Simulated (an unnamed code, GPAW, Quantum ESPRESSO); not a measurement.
# Bands by layer and vacuum level of bilayer T-TaS2, part 6 of 9

Aim: the bands that angle-resolved photoemission would see on bilayer T-TaS2, and the vacuum level. The plain 1×1 cell leaves out the charge-density wave that the real sheet forms.

unnamed code, Quantum ESPRESSO 7.5 and GPAW 26.7.0; DFT, PBEsol, plane-wave PAW, default files, scalar-relativistic (the session's first sound run).

So far, work function, upper face (eV): step 3 (relaxation, PBEsol) 5.15; step 4 (layer-resolved bands, DOS and potential, PBEsol) 5.15; step 5 (with spin–orbit coupling, PBEsol spin-orbit) 5.15; step 7 (Quantum ESPRESSO: planar potential) 5.14.

## (9) Quantum ESPRESSO: bands

Level of this step: DFT, PBEsol, plane waves, ultrasoft GBRV pseudopotentials, scalar-relativistic (Quantum ESPRESSO).

The bands are solved at chosen points on the fixed potential, and their plane-wave coefficients give each state's share by layer.

The input, bands.in:

```
&control
  calculation = 'bands'
  prefix = 'pes'
  outdir = './tmp'
  pseudo_dir = './pp'
  verbosity = 'high'
/
&system
  ibrav = 0
  nat = 6
  ntyp = 2
  ecutwfc = 40.0
  ecutrho = 200.0
  occupations = 'smearing'
  nbnd = 33
  smearing = 'fd'
  degauss = 0.00367
/
&electrons
  conv_thr = 6e-09
  mixing_beta = 0.3
  electron_maxstep = 120
  mixing_mode = 'local-TF'
  diago_full_acc = .true.
/
ATOMIC_SPECIES
S 32.0600 s_pbesol_v1.4.uspp.F.UPF
Ta 180.9479 ta_pbesol_v1.uspp.F.UPF
CELL_PARAMETERS angstrom
 3.289463984 -0.000000000 -0.000000000
 -1.644731992 2.848759375 0.000000000
 -0.000000000 0.000000000 24.379710830
ATOMIC_POSITIONS crystal
S 0.333333333 0.666666667 0.682438071
Ta 0.666666667 0.333333333 0.618901885
S -0.000000000 -0.000000000 0.555673809
S 0.666666667 0.333333333 0.444326191
Ta 0.000000000 0.000000000 0.381098115
S 0.333333333 0.666666667 0.317561929
K_POINTS crystal
48
 0.33333333 0.33333333 0.00000000 1
 0.31666667 0.31666667 0.00000000 1
 0.30000000 0.30000000 0.00000000 1
 0.28333333 0.28333333 0.00000000 1
 0.26666667 0.26666667 0.00000000 1
 0.25000000 0.25000000 0.00000000 1
 ! [... 40 more points ...]
 0.36666667 0.26666667 0.00000000 1
 0.35000000 0.30000000 0.00000000 1
```

Command:

```
$ OMP_NUM_THREADS=1 mpirun -n 8 pw.x -nk 8 -in bands.in > bands.out
```

The program printed:

```text
[banner, memory and clock lines left out]
Program PWSCF v.7.5 starts

          URL

     Atomic positions and unit cell read from directory:
     ./tmp/pes.save/

     Message from routine setup:
     using ibrav=0 with symmetry is DISCOURAGED, use correct ibrav instead

     G-vector sticks info

     bravais-lattice index     =            0
     lattice parameter (alat)  =       6.2162  a.u.
     unit-cell volume          =    1541.7219 (a.u.)^3
     number of atoms/cell      =            6
     number of atomic types    =            2
     number of electrons       =        50.00
     number of Kohn-Sham states=           33
     kinetic-energy cutoff     =      40.0000  Ry
     charge density cutoff     =     200.0000  Ry
     Exchange-correlation= SLA  PW   PSX  PSC
                           (   1   4  10   8   0   0   0)

     celldm(1)=   6.216186  celldm(2)=   0.000000  celldm(3)=   0.000000
     celldm(4)=   0.000000  celldm(5)=   0.000000  celldm(6)=   0.000000

     crystal axes: (cart. coord. in units of alat)
               a(1) = (   1.000000  -0.000000  -0.000000 )
               a(2) = (  -0.500000   0.866025   0.000000 )
               a(3) = (  -0.000000   0.000000   7.411454 )

     reciprocal axes: (cart. coord. in units 2 pi/alat)
               b(1) = (  1.000000  0.577350  0.000000 )
               b(2) = (  0.000000  1.154701  0.000000 )
               b(3) = (  0.000000  0.000000  0.134926 )

     PseudoPot. # 1 for S  read from file:
     ./pp/s_pbesol_v1.4.uspp.F.UPF
     Pseudo is Ultrasoft + core correction, Zval =  6.0
     Generated by new atomic code, or converted to UPF format
     Using radial grid of  907 points,  6 beta functions with:
                l(1) =   0
                l(2) =   0
                l(3) =   1
                l(4) =   1
                l(5) =   2
                l(6) =   2
     Q(r) pseudized with  8 coefficients,  rinner =    1.300   1.300   1.300
                                                       1.300   1.300

     PseudoPot. # 2 for Ta read from file:
     ./pp/ta_pbesol_v1.uspp.F.UPF
     Pseudo is Ultrasoft + core correction, Zval = 13.0
     Generated by new atomic code, or converted to UPF format
     Using radial grid of  921 points,  7 beta functions with:
                l(1) =   0
                l(2) =   0
                l(3) =   1
                l(4) =   1
                l(5) =   2
                l(6) =   2
                l(7) =   3
     Q(r) pseudized with  6 coefficients,  rinner =    1.300   1.300   1.300
                                                       1.300   1.300   1.300
                                                       1.300

     atomic species   valence    mass     pseudopotential
     S                 6.00    32.06000     S ( 1.00)
     Ta               13.00   180.94790     Ta( 1.00)

     12 Sym. Ops., with inversion, found ( 6 have fractional translation)

                                    s                        frac. trans.

      isym =  1     identity

 cryst.   s( 1) = (     1          0          0      )
                  (     0          1          0      )
                  (     0          0          1      )

 cart.    s( 1) = (  1.0000000  0.0000000  0.0000000 )
                  (  0.0000000  1.0000000  0.0000000 )
                  (  0.0000000  0.0000000  1.0000000 )

      isym =  2     180 deg rotation - cart. axis [1,0,0]

 cryst.   s( 2) = (     1          0          0      )    f =(  0.3333333 )
                  (    -1         -1          0      )       ( -0.3333333 )
                  (     0          0         -1      )       (  0.0000000 )

 cart.    s( 2) = (  1.0000000 -0.0000000  0.0000000 )    f =(  0.5000000 )
                  (  0.0000000 -1.0000000  0.0000000 )       ( -0.2886751 )
                  (  0.0000000  0.0000000 -1.0000000 )       (  0.0000000 )

      isym =  3     120 deg rotation - cryst. axis [0,0,1]

 cryst.   s( 3) = (     0          1          0      )
                  (    -1         -1          0      )
                  (     0          0          1      )

 cart.    s( 3) = ( -0.5000000 -0.8660254  0.0000000 )
                  (  0.8660254 -0.5000000  0.0000000 )
                  (  0.0000000  0.0000000  1.0000000 )

      isym =  4     120 deg rotation - cryst. axis [0,0,-1]

 cryst.   s( 4) = (    -1         -1          0      )
                  (     1          0          0      )
                  (     0          0          1      )

 cart.    s( 4) = ( -0.5000000  0.8660254  0.0000000 )
                  ( -0.8660254 -0.5000000  0.0000000 )
                  (  0.0000000  0.0000000  1.0000000 )

      isym =  5     180 deg rotation - cryst. axis [0,1,0]

 cryst.   s( 5) = (    -1         -1          0      )    f =(  0.3333333 )
                  (     0          1          0      )       ( -0.3333333 )
                  (     0          0         -1      )       (  0.0000000 )

 cart.    s( 5) = ( -0.5000000 -0.8660254  0.0000000 )    f =(  0.5000000 )
                  ( -0.8660254  0.5000000  0.0000000 )       ( -0.2886751 )
                  (  0.0000000  0.0000000 -1.0000000 )       (  0.0000000 )

      isym =  6     180 deg rotation - cryst. axis [1,1,0]

 cryst.   s( 6) = (     0          1          0      )    f =(  0.3333333 )
                  (     1          0          0      )       ( -0.3333333 )
                  (     0          0         -1      )       (  0.0000000 )

 cart.    s( 6) = ( -0.5000000  0.8660254  0.0000000 )    f =(  0.5000000 )
                  (  0.8660254  0.5000000  0.0000000 )       ( -0.2886751 )
                  (  0.0000000  0.0000000 -1.0000000 )       (  0.0000000 )

      isym =  7     inversion

 cryst.   s( 7) = (    -1          0          0      )    f =(  0.3333333 )
                  (     0         -1          0      )       ( -0.3333333 )
                  (     0          0         -1      )       (  0.0000000 )

 cart.    s( 7) = ( -1.0000000 -0.0000000  0.0000000 )    f =(  0.5000000 )
                  (  0.0000000 -1.0000000  0.0000000 )       ( -0.2886751 )
                  (  0.0000000  0.0000000 -1.0000000 )       (  0.0000000 )

      isym =  8     inv. 180 deg rotation - cart. axis [1,0,0]

 cryst.   s( 8) = (    -1          0          0      )
                  (     1          1          0      )
                  (     0          0          1      )

 cart.    s( 8) = ( -1.0000000  0.0000000  0.0000000 )
                  (  0.0000000  1.0000000  0.0000000 )
                  (  0.0000000  0.0000000  1.0000000 )

      isym =  9     inv. 120 deg rotation - cryst. axis [0,0,1]

 cryst.   s( 9) = (     0         -1          0      )    f =(  0.3333333 )
[...]
4        S      tau(   4) = (  0.6666667  0.3333333  0.4443262  )
         5        Ta     tau(   5) = (  0.0000000  0.0000000  0.3810981  )
         6        S      tau(   6) = (  0.3333333  0.6666667  0.3175619  )

     number of k points=    48  Fermi-Dirac smearing, width (Ry)=  0.0037
                       cart. coord. in units 2pi/alat
        k(    1) = (   0.3333333   0.5773503   0.0000000), wk =   0.0416667
        k(    2) = (   0.3166667   0.5484828   0.0000000), wk =   0.0416667
        k(    3) = (   0.3000000   0.5196152   0.0000000), wk =   0.0416667
        k(    4) = (   0.2833333   0.4907477   0.0000000), wk =   0.0416667
        k(    5) = (   0.2666667   0.4618802   0.0000000), wk =   0.0416667
        k(    6) = (   0.2500000   0.4330127   0.0000000), wk =   0.0416667
        k(    7) = (   0.2333333   0.4041452   0.0000000), wk =   0.0416667
        k(    8) = (   0.2166667   0.3752777   0.0000000), wk =   0.0416667
        k(    9) = (   0.2000000   0.3464102   0.0000000), wk =   0.0416667
        k(   10) = (   0.1833333   0.3175426   0.0000000), wk =   0.0416667
        k(   11) = (   0.1666667   0.2886751   0.0000000), wk =   0.0416667
        k(   12) = (   0.1500000   0.2598076   0.0000000), wk =   0.0416667
        k(   13) = (   0.1333333   0.2309401   0.0000000), wk =   0.0416667
        k(   14) = (   0.1166667   0.2020726   0.0000000), wk =   0.0416667
        k(   15) = (   0.1000000   0.1732051   0.0000000), wk =   0.0416667
        k(   16) = (   0.0833333   0.1443376   0.0000000), wk =   0.0416667
[...]
cryst. coord.
[...]
k(   41) = (   0.4666667   0.0666667   0.0000000), wk =   0.0416667
        k(   42) = (   0.4500000   0.1000000   0.0000000), wk =   0.0416667
        k(   43) = (   0.4333333   0.1333333   0.0000000), wk =   0.0416667
        k(   44) = (   0.4166667   0.1666667   0.0000000), wk =   0.0416667
        k(   45) = (   0.4000000   0.2000000   0.0000000), wk =   0.0416667
        k(   46) = (   0.3833333   0.2333333   0.0000000), wk =   0.0416667
        k(   47) = (   0.3666667   0.2666667   0.0000000), wk =   0.0416667
        k(   48) = (   0.3500000   0.3000000   0.0000000), wk =   0.0416667

     Dense  grid:    73239 G-vectors     FFT dimensions: (  27,  27, 216)

     Smooth grid:    52817 G-vectors     FFT dimensions: (  27,  27, 192)

     The potential is recalculated from file :
     ./tmp/pes.save/charge-density

     negative rho (up, down):  1.901E-01 0.000E+00
     Starting wfcs are   42 randomized atomic wfcs

     Band Structure Calculation
     Davidson diagonalization with overlap

     Computing kpt #:     1  of     6 on this pool

     Computing kpt #:     2  of     6 on this pool

     Computing kpt #:     3  of     6 on this pool

     Computing kpt #:     4  of     6 on this pool

     Computing kpt #:     5  of     6 on this pool

     Computing kpt #:     6  of     6 on this pool

     ethr =  1.20E-11,  avg # of iterations = 71.9

     End of band structure calculation

          k = 0.3333 0.5774 0.0000 (  6564 PWs)   bands (ev):

   -65.9509 -65.9509 -32.6179 -32.6179 -32.6173 -32.6173 -32.3717 -32.3717
   -10.1156 -10.1156 -10.0126 -10.0125  -2.9705  -2.9493  -2.9493  -2.6764
    -2.6764  -2.5704  -1.3786  -1.3786  -0.9337  -0.9239  -0.4528  -0.4528
     4.0428   4.2881   4.2881   4.4290   4.4290   4.5830   6.7590   7.2529
     7.2529

          k = 0.3167 0.5485 0.0000 (  6558 PWs)   bands (ev):

   -65.9509 -65.9509 -32.6342 -32.6342 -32.5990 -32.5990 -32.3720 -32.3720
   -10.1544 -10.1162 -10.0090 -10.0034  -3.1345  -3.0675  -2.8298  -2.6364
    -2.5834  -2.4694  -1.5016  -1.2516  -0.9493  -0.9365  -0.4976  -0.3780
     3.9330   4.0996   4.2419   4.3790   4.6207   4.8355   6.6297   7.2295
     7.3226

          k = 0.3000 0.5196 0.0000 (  6556 PWs)   bands (ev):

   -65.9512 -65.9512 -32.6472 -32.6471 -32.5801 -32.5800 -32.3729 -32.3729
   -10.2110 -10.1407 -10.0193  -9.9984  -3.2674  -3.2075  -2.7981  -2.6163
    -2.3644  -2.2553  -1.6052  -1.1436  -0.9775  -0.9682  -0.5117  -0.2857
     3.7996   3.9357   4.0709   4.2548   5.0092   5.1724   6.3896   7.0745
     7.5226

          k = 0.2833 0.4907 0.0000 (  6558 PWs)   bands (ev):

   -65.9516 -65.9516 -32.6557 -32.6556 -32.5610 -32.5610 -32.3747 -32.3746
   -10.2760 -10.1720 -10.0560 -10.0191  -3.3365  -3.2949  -2.7909  -2.5946
    -2.1361  -2.0231  -1.6568  -1.1561  -1.0413  -0.8776  -0.5261  -0.1716
     3.6845   3.7987   3.9122   4.1417   5.3854   5.4841   6.1561   6.8881
     7.7327

          k = 0.2667 0.4619 0.0000 (  6568 PWs)   bands (ev):

[...]
7.9082

          k = 0.2500 0.4330 0.0000 (  6574 PWs)   bands (ev):

[...]
8.0142

          k = 0.2333 0.4041 0.0000 (  6592 PWs)   bands (ev):

[...]
8.0193

          k = 0.2167 0.3753 0.0000 (  6588 PWs)   bands (ev):

[...]
7.9107

          k = 0.2000 0.3464 0.0000 (  6574 PWs)   bands (ev):

[...]
7.7094

          k = 0.1833 0.3175 0.0000 (  6592 PWs)   bands (ev):

[...]
7.4525

          k = 0.1667 0.2887 0.0000 (  6596 PWs)   bands (ev):

[...]
7.1737

          k = 0.1500 0.2598 0.0000 (  6608 PWs)   bands (ev):

[...]
6.9004

          k = 0.1333 0.2309 0.0000 (  6602 PWs)   bands (ev):

[...]
6.6583

          k = 0.1167 0.2021 0.0000 (  6587 PWs)   bands (ev):

[...]
6.5328

          k = 0.1000 0.1732 0.0000 (  6581 PWs)   bands (ev):

[...]
6.4697

          k = 0.0833 0.1443 0.0000 (  6583 PWs)   bands (ev):

[...]
k = 0.4667 0.3464 0.0000 (  6604 PWs)   bands (ev):

[...]
7.3029

          k = 0.4500 0.3753 0.0000 (  6604 PWs)   bands (ev):

[...]
7.4693

          k = 0.4333 0.4041 0.0000 (  6598 PWs)   bands (ev):

[...]
7.6611

          k = 0.4167 0.4330 0.0000 (  6600 PWs)   bands (ev):

[...]
7.8314

          k = 0.4000 0.4619 0.0000 (  6570 PWs)   bands (ev):

[...]
7.9180

          k = 0.3833 0.4907 0.0000 (  6546 PWs)   bands (ev):

[...]
7.8617

          k = 0.3667 0.5196 0.0000 (  6570 PWs)   bands (ev):

   -65.9511 -65.9511 -32.6523 -32.6523 -32.5766 -32.5765 -32.3727 -32.3727
   -10.2276 -10.1731  -9.9787  -9.9593  -3.4061  -3.2527  -2.7784  -2.5950
    -2.2776  -2.2433  -1.5393  -1.2623  -1.0026  -0.8287  -0.5897  -0.2421
     3.4767   3.8057   4.5490   4.6761   4.8411   4.8971   6.4925   6.9689
     7.6737

          k = 0.3500 0.5485 0.0000 (  6580 PWs)   bands (ev):

   -65.9509 -65.9509 -32.6355 -32.6355 -32.5981 -32.5981 -32.3721 -32.3720
   -10.1579 -10.1232 -10.0013  -9.9967  -3.1786  -3.0563  -2.8340  -2.6313
    -2.5549  -2.4706  -1.4836  -1.2823  -0.9489  -0.9157  -0.5206  -0.3607
     3.8109   4.1273   4.3449   4.4887   4.6291   4.7087   6.6571   7.1257
     7.4303

     XML data file, pseudopotentials, collected wavefunctions

```

A(k,E), total over k along the path and E. Zero: Fermi level.

Ten even steps from '_' (0.0 eV⁻¹) to '@' (6.5 eV⁻¹), each cell a mean:
```
__..::--------------::______..----::..______::==--::::..____
__..======++::__________________________::==++========..____
..--..____..::::____________________..==**==......--==**--..
##::__________::--..____________::++**==..____________::**##
****==::::......::--::______::==**==::__________________::**
__::==**++----====++**==----**++::____________________..::..
______..::==========++@@@@@@++::..__________________..::____
____________..........::++--::----::..____________::::______
____________________..**####::....::--::::......::::________
________________..::**--..::++==::....::----==--::__________
__________..::====**++::..::====++**============::__________
______..::--::::==++..........==----====::......--::..______
::::::::::..--==++::::..__..::::--....::--========**--::::::
++======--****==::::::--==--::::++==--::::::......--++++++++
****++****==..------==######++--::==----++**++++++++++++++**
::--++++==--==--::----..__..----::::==::::::----------==--::
::==--::::++++----::__________..------==--::------------==::
@@**====++++----::..__________..::----==--::::::::----==++@@
--======--::::::....::::..::::....::::----..__________::==--
____..__________..::..............______::--..____..----..__
____________________....::....____________..--------..______
____________________________________________________________
```
Columns: k along the path (Å⁻¹) from 0 to 3.01; rows upwards: E (eV) from -7.7 to 3.7.

Peaks of A(k,E) at the labelled points: for each region the eleven nearest the zero at most, each over 6 % of that point's highest, and the highest may be left out; weight and spread sum the levels within three half widths or 0.3 eV, so near peaks share levels. Peaks of the spectral function, the first 40 of 73 rows:

```
point  weight on  E (eV)  A (1/eV)  weight near the peak  rms spread of levels (eV)
    K      total    -5.6      7.67                     6                      0.162
    K      total   -5.34     7.197                     6                      0.162
    K      total   -4.04     4.936                     4                      0.225
    K      total    -3.6     5.138                     4                      0.225
    K      total   -3.12     4.803                     2                          0
    K      total    1.72     8.034                     6                      0.168
    K        top   -5.58     1.974                 1.801                      0.143
    K        top   -5.34     2.676                 1.801                      0.143
    K        top   -4.04     1.459                 1.531                      0.216
    K        top    -3.6     2.305                 1.531                      0.216
    K        top   -3.12     1.206                 0.455                          0
    K        top    1.72     3.383                 2.454                       0.16
    K     middle   -5.62     3.803                 2.399                      0.176
    K     middle   -5.26     2.014                 2.399                      0.176
    K     middle   -4.04     2.019                 0.938                      0.097
    K     middle   -3.12     2.391                 1.089                          0
    K     middle     1.7     1.272                 1.092                      0.194
    Γ      total    -6.9     2.222                     1                          0
    Γ      total   -6.06     2.244                     1                          0
    Γ      total    -3.7     8.696                     5                      0.167
    Γ      total   -3.32     3.232                     5                      0.167
    Γ      total   -1.96     2.358                     1                          0
    Γ      total    -0.5     7.822                     4                       0.06
    Γ      total    0.22     10.54                     5                      0.039
    Γ      total    0.76     3.022                     1                          0
    Γ        top    -6.9      0.74                 0.331                          0
    Γ        top   -6.06     0.895                 0.402                          0
    Γ        top    -3.7     3.213                 1.807                       0.16
    Γ        top   -3.32       1.1                 1.807                       0.16
    Γ        top   -1.96     0.804                 0.342                          0
    Γ        top    -0.5     2.204                 1.092                       0.06
    Γ        top    0.22     4.344                 2.087                      0.037
    Γ        top    0.74     0.976                 0.288                          0
    Γ     middle    -6.9     0.742                 0.339                          0
    Γ     middle   -6.06     0.454                 0.196                          0
    Γ     middle    -3.7     2.269                 1.387                      0.183
    Γ     middle    -3.3     1.042                 1.387                      0.183
    Γ     middle   -1.96     0.749                 0.316                          0
    Γ     middle    -0.5     3.414                 1.816                       0.06
    Γ     middle    0.22     1.852                 0.826                      0.044
```

Levels are drawn here with a half width of 0.15 eV, so heights of A(k,E) don't compare between steps with other widths.

[end of part 6 of 9]

[Logs are printed without paths, hosts, clocks, repeated set-up lines and the standing remarks that a program may print on its own settings, such as how far it seeks lower states.]

[Hosts, paths, dates, database ids (printed as entryN), source tags and the programs' standing remarks are cut or masked in the printed files.]

[Maps of the electrostatic potential energy from the unnamed code leave out the sawtooth potential of an applied field or a dipole correction, so their vacuum need not be flat; work functions include it.]
